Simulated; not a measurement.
# BeSe (F-43m): phonons against volume, part 2 of 4

Wanted: mode Grüneisen parameters of BeSe and a free-energy fit over volumes.

What experiment has found for this phase:
- bulk modulus 92 GPa near room temperature (given in “High-Throughput Prediction of Finite-Temperature Properties using the Quasi-Harmonic Approximation”, 2016, arXiv:1603.06924)

DFT LDA, scalar-relativistic, plane waves, PAW.

So far. Step 2 (Probe on a coarse mesh): The start is under 0.62 GPa at this level and looks like an insulator or semiconductor on this mesh. Step 4 (Tight relaxation): The residual pressure is 6.4e-4 GPa, small enough for phonons.

The database entry behind the starting cell differs from later determinations by our own check (about 1.3 % short), so it need not match the best structure at ambient conditions.

### 5. Lattice dynamics at this volume, V/V0 1

Phonons at this volume give one point of F(V, T); meshes stay fixed along the series.

input.yaml reads:

```yaml
crystal:
  lattice:
    - [0.0, 2.5407322539, 2.5407322539]
    - [2.5407322539, 0.0, 2.5407322539]
    - [2.5407322539, 2.5407322539, 0.0]
  atoms:
    - { symbol: Be, position: [0.0, 0.0, 0.0] }
    - { symbol: Se, position: [0.25, 0.25, 0.25] }
kpoints:
  mp_grid: { grid: [12, 12, 12] }
hamiltonian:
  xc: lda
scf:
  occupations: { method: fixed }
output:
  eigenvalues: true
phonons:
  method: dfpt
  dielectric: true
  rigid_motions: translations
  qmesh: [4, 4, 4]
  temperatures: { t_max: 1000, t_step: 50 }
  qpath:
    path:
      - [[0.0, 0.0, 0.0], [-0.5, -0.5, 0.0], [-0.375, -0.375, 0.25]]
      - [[-0.375, 0.0, 0.375], [0.0, 0.0, 0.0], [0.0, 0.0, 0.5], [-0.5, -0.25, 0.25], [-0.5, -0.5, 0.0]]
    npoints: 10
```

Run with:

```bash
dft run input.yaml --threads 4 --pin off --max-ram 8192MiB --backend cpu --events-out ev --progress --plain --runs-dir out
```

Numbers of over 12 decimals in the logs are rounded to 6 here.

The log of the run:

```text
Warning: phonons: the dynamical matrix that this run interpolates holds no multipole term above the dipole-dipole one, and a site of this crystal is no centre of inversion, so its interpolated transverse optical and acoustic branches and sound speeds can stay off near Gamma, and the density of states and the thermodynamics with them. What a run solves at a wave vector of phonons.qpoints, Gamma apart, where the deck admits one, is free of this, and under fd what a larger phonons.supercell samples
[...]
Crystal: 2 atoms, lattice volume = 32.802 Å³
Basis set: ecut = 420 eV, 645 PW (Γ), exchange–correlation on 50×50×50 points (8 copies of the dense FFT grid, shifted against one another)
Bands: 13, of which v1, the nominal top of the filled ones, is band 9 counted from 1 (8 counted from 0)
Symmetry: 24 space group operations
k-points: 280 of 1728 (irreducible under 4 space group operations, time reversal used)
[...]
SCF iter   1: F=—  HF=-5473.137597 eV  |F-HF|=—  |Δ(HF+E_count)|=         —  Δρ=4.60e-3  dr2=3.71e-3  ethr=1.77e-3  ⟨swp⟩=4.9  Hψ=19170  notcnv=0  defer=491
[...]
SCF iter   7: F=-5473.136496 eV  HF=-5473.136496 eV  |F-HF|=1.82e-12  |Δ(HF+E_count)|=  2.57e-10  Δρ=7.22e-8  dr2=1.04e-12  ethr=1.00e-12  ⟨swp⟩=5.6  Hψ=15129  notcnv=0
SCF 1 converged in 7 iterations: F = -5473.136496 eV  dr2 = 1.04e-12
[...]
NSCF: frozen V_eff on 1 k-points
DFPT response loops at Γ: preconditioner auto → none (the input reference at scf.mixing.eps_inf says where Resta's filter doesn't serve); β = 0.50; Broyden in place of MSR1
── the response to a field inside a basis, on 12×12×12 k-points: an SCF that follows is theirs, and a resumed run solves both again ──
Bands: 10, of which v1, the nominal top of the filled ones, is band 9 counted from 1 (8 counted from 0)
k-points: 182 of 1728 (irreducible under 6 space group operations, time reversal used)
[...]
Eigensolver: Dense (182 Hₖ)
SCF iter   1: F=—  HF=-5473.135658 eV  |F-HF|=—  |Δ(HF+E_count)|=         —  Δρ=1.06e-4  dr2=5.99e-7  ethr=1.00e-1
[...]
SCF iter   3: F=-5473.135658 eV  HF=-5473.135658 eV  |F-HF|=2.90e-9  |Δ(HF+E_count)|=   1.71e-7  Δρ=1.84e-5  dr2=3.49e-8  ethr=1.50e-9
SCF 1 converged in 3 iterations: F = -5473.135658 eV  dr2 = 3.49e-8
[...]
DFPT response loops at q = (0, 0, -0.5) (fractional): preconditioner auto → Resta (q_TF=auto, 2.469 Å⁻¹)  ε∞=5.0 (no band partly filled); β = 1.00, the filter's whole step (`scf.mixing.beta` (0.50) is not read by the response loops at its default; to damp them type it under 1.00, their step now; it binds the ground state too); Broyden in place of MSR1
[...]
SCF converged after 7 iterations
Free energy (F): -5473.136496 eV
[...]
Internal energy: -5473.136496 eV  (E = F + TS)
E sigma→0 (E₀):  -5473.136496 eV
Fermi energy:    7.216899 eV
[...]
--- Band table (eV; the first three rows and the last of 280) ---
  k-point 0: bands = [... 5 lower, -6.8630, 7.2169, 7.2169, 7.2169, 11.6514, 12.1687, 12.1687, 12.1687]
  k-point 1: bands = [... 5 lower, -6.7908, 6.5133, 7.1097, 7.1097, 11.7694, 12.3453, 12.3453, 12.7732]
  k-point 2: bands = [... 5 lower, -6.5819, 5.1135, 6.8507, 6.8507, 11.7637, 12.7484, 12.7484, 14.2088]
  k-point 279: bands = [... 5 lower, -4.9149, 2.7026, 3.1838, 3.7167, 13.2867, 14.3450, 14.4893, 15.4567]
--- Phonons (Γ-DFPT): 2 representative perturbations + reference, on 280 of 1728 k-points (Σ response iterations 6) ---
  k mesh reduced under 4 symmetry operations, with k and −k counted as one. Each operation leaves every solved perturbation unchanged. A smaller set is not considered because the run solves the response to a homogeneous field
  ASR residual: 1.620e-5 → 0.000e0 eV/Å²; symmetrization residual: 3.992e-7 eV/Å²
  ASR residual per site (eV/Å²): 5.07e-6 1.62e-5
  Γ frequencies (cm⁻¹): 0.00 0.00 0.00 521.98 521.98 521.98
  ε∞ (high-frequency dielectric tensor):
        6.115467    -0.000000     0.000000
       -0.000000     6.115467     0.000000
        0.000000     0.000000     6.115467
  ε⁰ (static dielectric tensor: ions relaxed, cell fixed):
        7.614281     0.000000     0.000000
        0.000000     7.614281    -0.000000
        0.000000    -0.000000     7.614281
  ε⁰ − ε∞ (ionic part):
        1.498814     0.000000    -0.000000
        0.000000     1.498814    -0.000000
       -0.000000    -0.000000     1.498814
  softest optical mode at Γ: 521.98 cm⁻¹; the repairs (sum rule, projections) moved no ω² at Γ by more than (0.47 cm⁻¹)²
  Born effective charges Z* (e; rows j = field, columns β = displacement):
    site 0:
         1.48394   -0.00000   -0.00000
         0.00000    1.48394   -0.00000
         0.00000    0.00000    1.48394
    site 1:
        -1.48394    0.00000    0.00000
        -0.00000   -1.48394    0.00000
        -0.00000   -0.00000   -1.48394
  Z* charge neutrality: 1.775e-4 e pre-enforcement
  solved inside a basis spanned on kpoints, on 12×12×12 k-points, its susceptibility summed on 16×16×16: ε∞ is read to err by 1.6e-2, Z* by 1.7e-2 e (field_mesh: kpoints solves on kpoints); Z* is corrected for what the basis lacks
  optical modes at Γ without the LO–TO term, one row a degenerate level:
      ω (cm⁻¹)  modes    IR ((D/Å)²/amu)
        521.98      3            18.8417
  optical modes at Γ + LO–TO along q̂ = [1.0000, 0.0000, 0.0000]:
      ω (cm⁻¹)  modes    IR ((D/Å)²/amu)
        521.98      2            12.5611
        582.44      1             6.2806
  optical modes at Γ + LO–TO along q̂ = [0.0000, 1.0000, 0.0000]:
      ω (cm⁻¹)  modes    IR ((D/Å)²/amu)
        521.98      2            12.5611
        582.44      1             6.2806
  optical modes at Γ + LO–TO along q̂ = [0.0000, 0.0000, 1.0000]:
      ω (cm⁻¹)  modes    IR ((D/Å)²/amu)
        521.98      2            12.5611
        582.44      1             6.2806
--- Phonons (arbitrary-q DFPT): 8 irreducible q on the 4×4×4 mesh ---
  q = [0.0000, 0.0000, 0.0000] (star 1, of the zone-centre solve; hermiticity 9.85e-8, symmetrization 5.97e-13): -0.00 0.00 0.00 521.98 521.98 521.98
  q = [0.0000, 0.0000, 0.2500] (star 8, 2 solved perturbations on 936 of 1728 k-point pairs; hermiticity 5.79e-8, symmetrization 1.09e-12): 77.53 77.53 159.94 512.24 512.24 580.43
[...]
q = [0.0000, 0.2500, 0.2500] (star 6, 4 solved perturbations in 1608 linear systems a pass and spin channel, the states on 510 of 1728 k-point pairs; hermiticity 7.95e-8, symmetrization 1.79e-13): 107.54 107.54 161.89 494.47 494.47 599.03
[...]
sum rule: each row above includes the acoustic sum rule's correction from the zone centre's row sums; it moved no ω² by more than (0.39 cm⁻¹)²
  mesh force constants: q→R imaginary residual 1.41e-18; ASR residual 1.620e-5 → 0.000e0 eV/Å²; symmetrization residual 5.329e-15 eV/Å²
  interpolated dispersion: 63 rows × 6 modes
  density of states and harmonic sums: on the 24×24×24 q-mesh, interpolated from the force constants of a 4×4×4 supercell (with the dipole–dipole term)
  largest difference from the sums on the solved wave vectors: F 1.04e-2 eV, S 1.45e-5 and C_V 4.01e-6 eV/K
  zero-point energy: 0.125165 eV/cell   skipped modes (ω ≤ 0): 3   left out of the sums: 3.62e-5 of the cell's modes: C_V's classical limit lies that fraction below 3 k_B per atom; for a crystal, a wire or a layer, F and S can be off by more, and a phonons.interpolated_qmesh denser along its periods is the remedy for the sampling
```

Wall time 2.5 min (4 threads of Arm Neoverse V2, shared host); peak memory 1.9 GiB; 9.5 min of CPU time.

This step gave:

```yaml
gamma_frequencies: 0, 0, 0, 522.0, 522.0, 522.0 cm⁻¹ (negative: imaginary)
lowest_frequency_on_the_path: 0 cm⁻¹
zero_point_energy: 0.1252 eV/cell
point_group: -43m
highest_frequency: 622 cm⁻¹
debye_temperature_from_the_second_moment: 719 K
```

LO-TO term included. The phonon branches at the labelled points (cm⁻¹):

```
    point  branch 1  branch 2  branch 3  branch 4  branch 5  branch 6
        Γ         0         0         0       522       522       582
  halfway       108       108       162       494       494       599
        X       139       139       224       479       479       622
  halfway       138       153       219       481       481       607
        U       134       178       207       487       487       576
jump to K       134       178       207       487       487       576
  halfway        91       127       166       509       514       564
        Γ         0         0         0       522       522       582
  halfway        78        78       160       512       512       580
        L        99        99       222       510       510       580
  halfway       126       154       210       492       513       553
        W       164       175       198       480       516       544
  halfway       151       153       215       480       488       592
        X       139       139       224       479       479       622
```

The phonon branches as a text plot (rows in cm⁻¹):

```
    609 |      *********                                      ***
    583 |******         ***      *******************         *
    557 |                  ******                   *****  **
    531 |**                         ******               **
    505 |  *****           **********     ********************
    479 |       ************                          ***********
    454 |
    428 |
    402 |
    376 |
    350 |
    324 |
    298 |
    272 |
    246 |
    220 |         ********                     ********      ****
    194 |       **        ******             **        ******
    168 |      *        *** *** *           *          *******
    143 |    **  ***********   * *         *         ****    ****
    117 |   *  **           ********      *        ****
     91 |    **                 * ***        ******
     65 |  **                    ****    * **
     39 | **                        **  ***
     13 |**                          ****
         Γ           X  U|K            Γ         L        W     X
```

The phonon density of states has structure finer than the step of the table below, so its rows give means over 20 cm⁻¹, whole bins alone (the curve runs from 2.5 to 622 cm⁻¹). Peaks (cm⁻¹: height): 137.5: 0.0348, 202.5: 0.0408, 482.5: 0.0550, 512.5: 0.0965, 577.5: 0.0256.

Tetrahedra on 24 24 24, mean over bins of 5 cm⁻¹. Table of phonon density of states by wavenumber; means over each step:

```
wavenumber (cm⁻¹)  phonon density of states (1/cm⁻¹/cell)
               20                                  2.7e-4
               40                                 0.00112
               60                                 0.00280
               80                                 0.00625
              100                                  0.0169
              120                                  0.0252
              140                                  0.0290
              160                                  0.0194
              180                                  0.0133
              200                                  0.0263
              220                                 0.00959
              240                                       0
              260                                       0
              280                                       0
              300                                       0
              320                                       0
              340                                       0
              360                                       0
              380                                       0
              400                                       0
              420                                       0
              440                                       0
              460                                       0
              480                                  0.0258
              500                                  0.0492
              520                                  0.0250
              540                                 0.00291
              560                                  0.0205
              580                                  0.0197
              600                                 0.00573
```

Harmonic. Thermo, by row:

```
T (K)  F_vib (meV/atom)  S (J/mol-atom/K)  C_V (J/mol-atom/K)
    0             62.58                 0                   0
   50             62.39             1.461               3.725
  100             60.53             5.832               8.978
  150             56.37             10.18                12.6
  200             50.03             14.23               15.59
  250             41.67             17.96               17.84
  300             31.47             21.37               19.48
  350             19.58             24.46               20.65
  400              6.16             27.28                21.5
  450             -8.65             29.85               22.14
  500            -24.74             32.21               22.62
  550               -42             34.38               22.99
  600            -60.35              36.4               23.28
  650             -79.7             38.27               23.51
  700            -99.99             40.02                23.7
  750            -121.2             41.66               23.85
  800            -143.2              43.2               23.98
  850            -165.9             44.66               24.08
  900            -189.4             46.04               24.17
  950            -213.6             47.35               24.25
 1000            -238.5             48.59               24.31
```

The modes has structure finer than the step of the table below, so its rows give means over 25 cm⁻¹, whole bins alone (the curve runs from -10 to 650 cm⁻¹). Peaks (cm⁻¹: height): Be 509.0: 0.0600, 575.5: 0.0225; Se 135.3: 0.0289, 205.9: 0.0318, 509.0: 0.005.

Phonopy on the run's constants, 19x19x19 mesh, Gaussian sigma 4.7 cm⁻¹. Table of modes by wavenumber; means over each step; values in 1/cm⁻¹/cell:

```
wavenumber (cm⁻¹)       Be       Se
               25   5.0e-5   4.2e-4
               50   1.9e-4  0.00171
               75   4.9e-4  0.00478
              100  0.00142   0.0152
              125  0.00209   0.0249
              150  0.00161   0.0222
              175   8.4e-4   0.0145
              200   3.8e-4   0.0231
              225   5.0e-5  0.00601
              250        0   9.6e-7
              275        0        0
              300        0        0
              325        0        0
              350        0        0
              375        0        0
              400        0        0
              425        0        0
              450   1.3e-6        0
              475   0.0152  0.00129
              500   0.0455  0.00377
              525   0.0131  0.00112
              550   0.0121   1.7e-4
              575   0.0201   6.0e-4
              600  0.00611   1.6e-4
              625   7.5e-4   3.7e-6
```

Born charge (rows field, columns displacement) (e), principal values of the symmetric part by kind of site:

```
atom  atoms with these values    low  middle   high   mean
 Be1                        1   1.48    1.48   1.48   1.48
 Se2                        1  -1.48   -1.48  -1.48  -1.48
```

In full for Se2:

```
-1.48  0.00  0.00
 0.00 -1.48  0.00
 0.00  0.00 -1.48
```

ε∞:

```
6.12 0.00 0.00
0.00 6.12 0.00
0.00 0.00 6.12
```

No LO-TO term. The modes at Γ (shares of kinetic energy by element, %):

```
mode  frequency (cm⁻¹)  symmetry  Be %  Se %
   1               0.0        T2    10    90
   2               0.0        T2    10    90
   3               0.0        T2    10    90
   4             522.0        T2    90    10
   5             522.0        T2    90    10
   6             522.0        T2    90    10
```

Displacements in mode 6 (522.0 cm⁻¹), the largest set to 1:
```
Be1  0.00 -0.90  1.00
Se2  0.00  0.10 -0.11
```

No mode is imaginary beyond numerical noise at the solved wavevectors.

### 6. A cell at another volume, V/V0 1.015

Symmetry fixes every atom, so a single point at the scaled cell gives the energy and pressure of this member.

The cell differs from the one that the last finished run ended in (a 3.593 → 3.611 Å, b 3.593 → 3.611 Å, c 3.593 → 3.611 Å).

input.yaml, the sections that differ from step 5:

```yaml
crystal:
  lattice:
    - [0.0, 2.5533729209, 2.5533729209]
    - [2.5533729209, 0.0, 2.5533729209]
    - [2.5533729209, 2.5533729209, 0.0]
  atoms:
    - { symbol: Be, position: [0.0, 0.0, 0.0] }
    - { symbol: Se, position: [0.25, 0.25, 0.25] }
output:
  forces: true
  stress: true
  eigenvalues: true
# kpoints, hamiltonian, scf: as in step 5
# phonons: removed
```

The log of the run:

```text
[...]
Crystal: 2 atoms, lattice volume = 33.295 Å³
Basis set: ecut = 420 eV, 645 PW (Γ)
Bands: 13, of which v1, the nominal top of the filled ones, is band 9 counted from 1 (8 counted from 0)
Symmetry: 24 space group operations
[...]
k-points: 72 of 1728 (time reversal used)
[...]
SCF iter   1: F=—  HF=-5473.135695 eV  |F-HF|=—  |Δ(HF+E_count)|=         —  Δρ=4.56e-3  dr2=3.66e-3  ethr=1.77e-3  ⟨swp⟩=4.9  Hψ=4922  notcnv=0  defer=127
[...]
SCF iter   6: F=-5473.134613 eV  HF=-5473.134613 eV  |F-HF|=6.28e-10  |Δ(HF+E_count)|=   2.26e-9  Δρ=1.24e-6  dr2=4.81e-10  ethr=8.82e-11  ⟨swp⟩=3.9  Hψ=4571  notcnv=0
SCF 1 converged in 6 iterations: F = -5473.134613 eV  dr2 = 4.81e-10
[...]
SCF converged after 6 iterations
Free energy (F): -5473.134613 eV
[...]
Internal energy: -5473.134613 eV  (E = F + TS)
E sigma→0 (E₀):  -5473.134613 eV
Fermi energy:    7.017262 eV
[...]
--- Stress (GPa, compression-positive) ---
       -1.213477       0.000000      -0.000000
       -0.000000      -1.213477       0.000000
       -0.000000       0.000000      -1.213477
  P = ⅓ Tr σ = -1.2135 GPa (-12.135 kbar)
--- Band table (eV; the first three rows and the last of 72) ---
  k-point 0: bands = [... 5 lower, -6.9635, 7.0173, 7.0173, 7.0173, 11.3403, 11.9719, 11.9719, 11.9719]
  k-point 1: bands = [... 5 lower, -6.8928, 6.3227, 6.9127, 6.9127, 11.5025, 12.1447, 12.1447, 12.5216]
  k-point 2: bands = [... 5 lower, -6.6886, 4.9432, 6.6598, 6.6598, 11.5158, 12.5406, 12.5406, 13.9178]
  k-point 71: bands = [... 5 lower, -5.0699, 2.5639, 3.0648, 3.5903, 13.0704, 14.0928, 14.2880, 15.1706]
```

Wall time 0.84 s (4 threads); peak memory 0.32 GiB; 2.6 s of CPU time.

This step gave:

```
pressure          : -1.213 GPa
gap on the k-mesh : 2.434 eV
volume per atom   : 16.65 Å³
```

At this level the gap is 2.43 eV on the k-mesh of the self-consistent run, which can miss the band edges.

(Part 2 of 4 ends here.)

[Logs are printed without paths, hosts, clocks, repeated set-up lines and the standing remarks that a program may print on its own settings, such as how far it seeks lower states.]

[Hosts, paths, dates, database ids (printed as entryN), source tags and the programs' standing remarks are cut or masked in the printed files.]

[A step with changed settings may run another functional than the one named; its input shows which.]

[Of the runs on displaced cells, only some may be shown.]
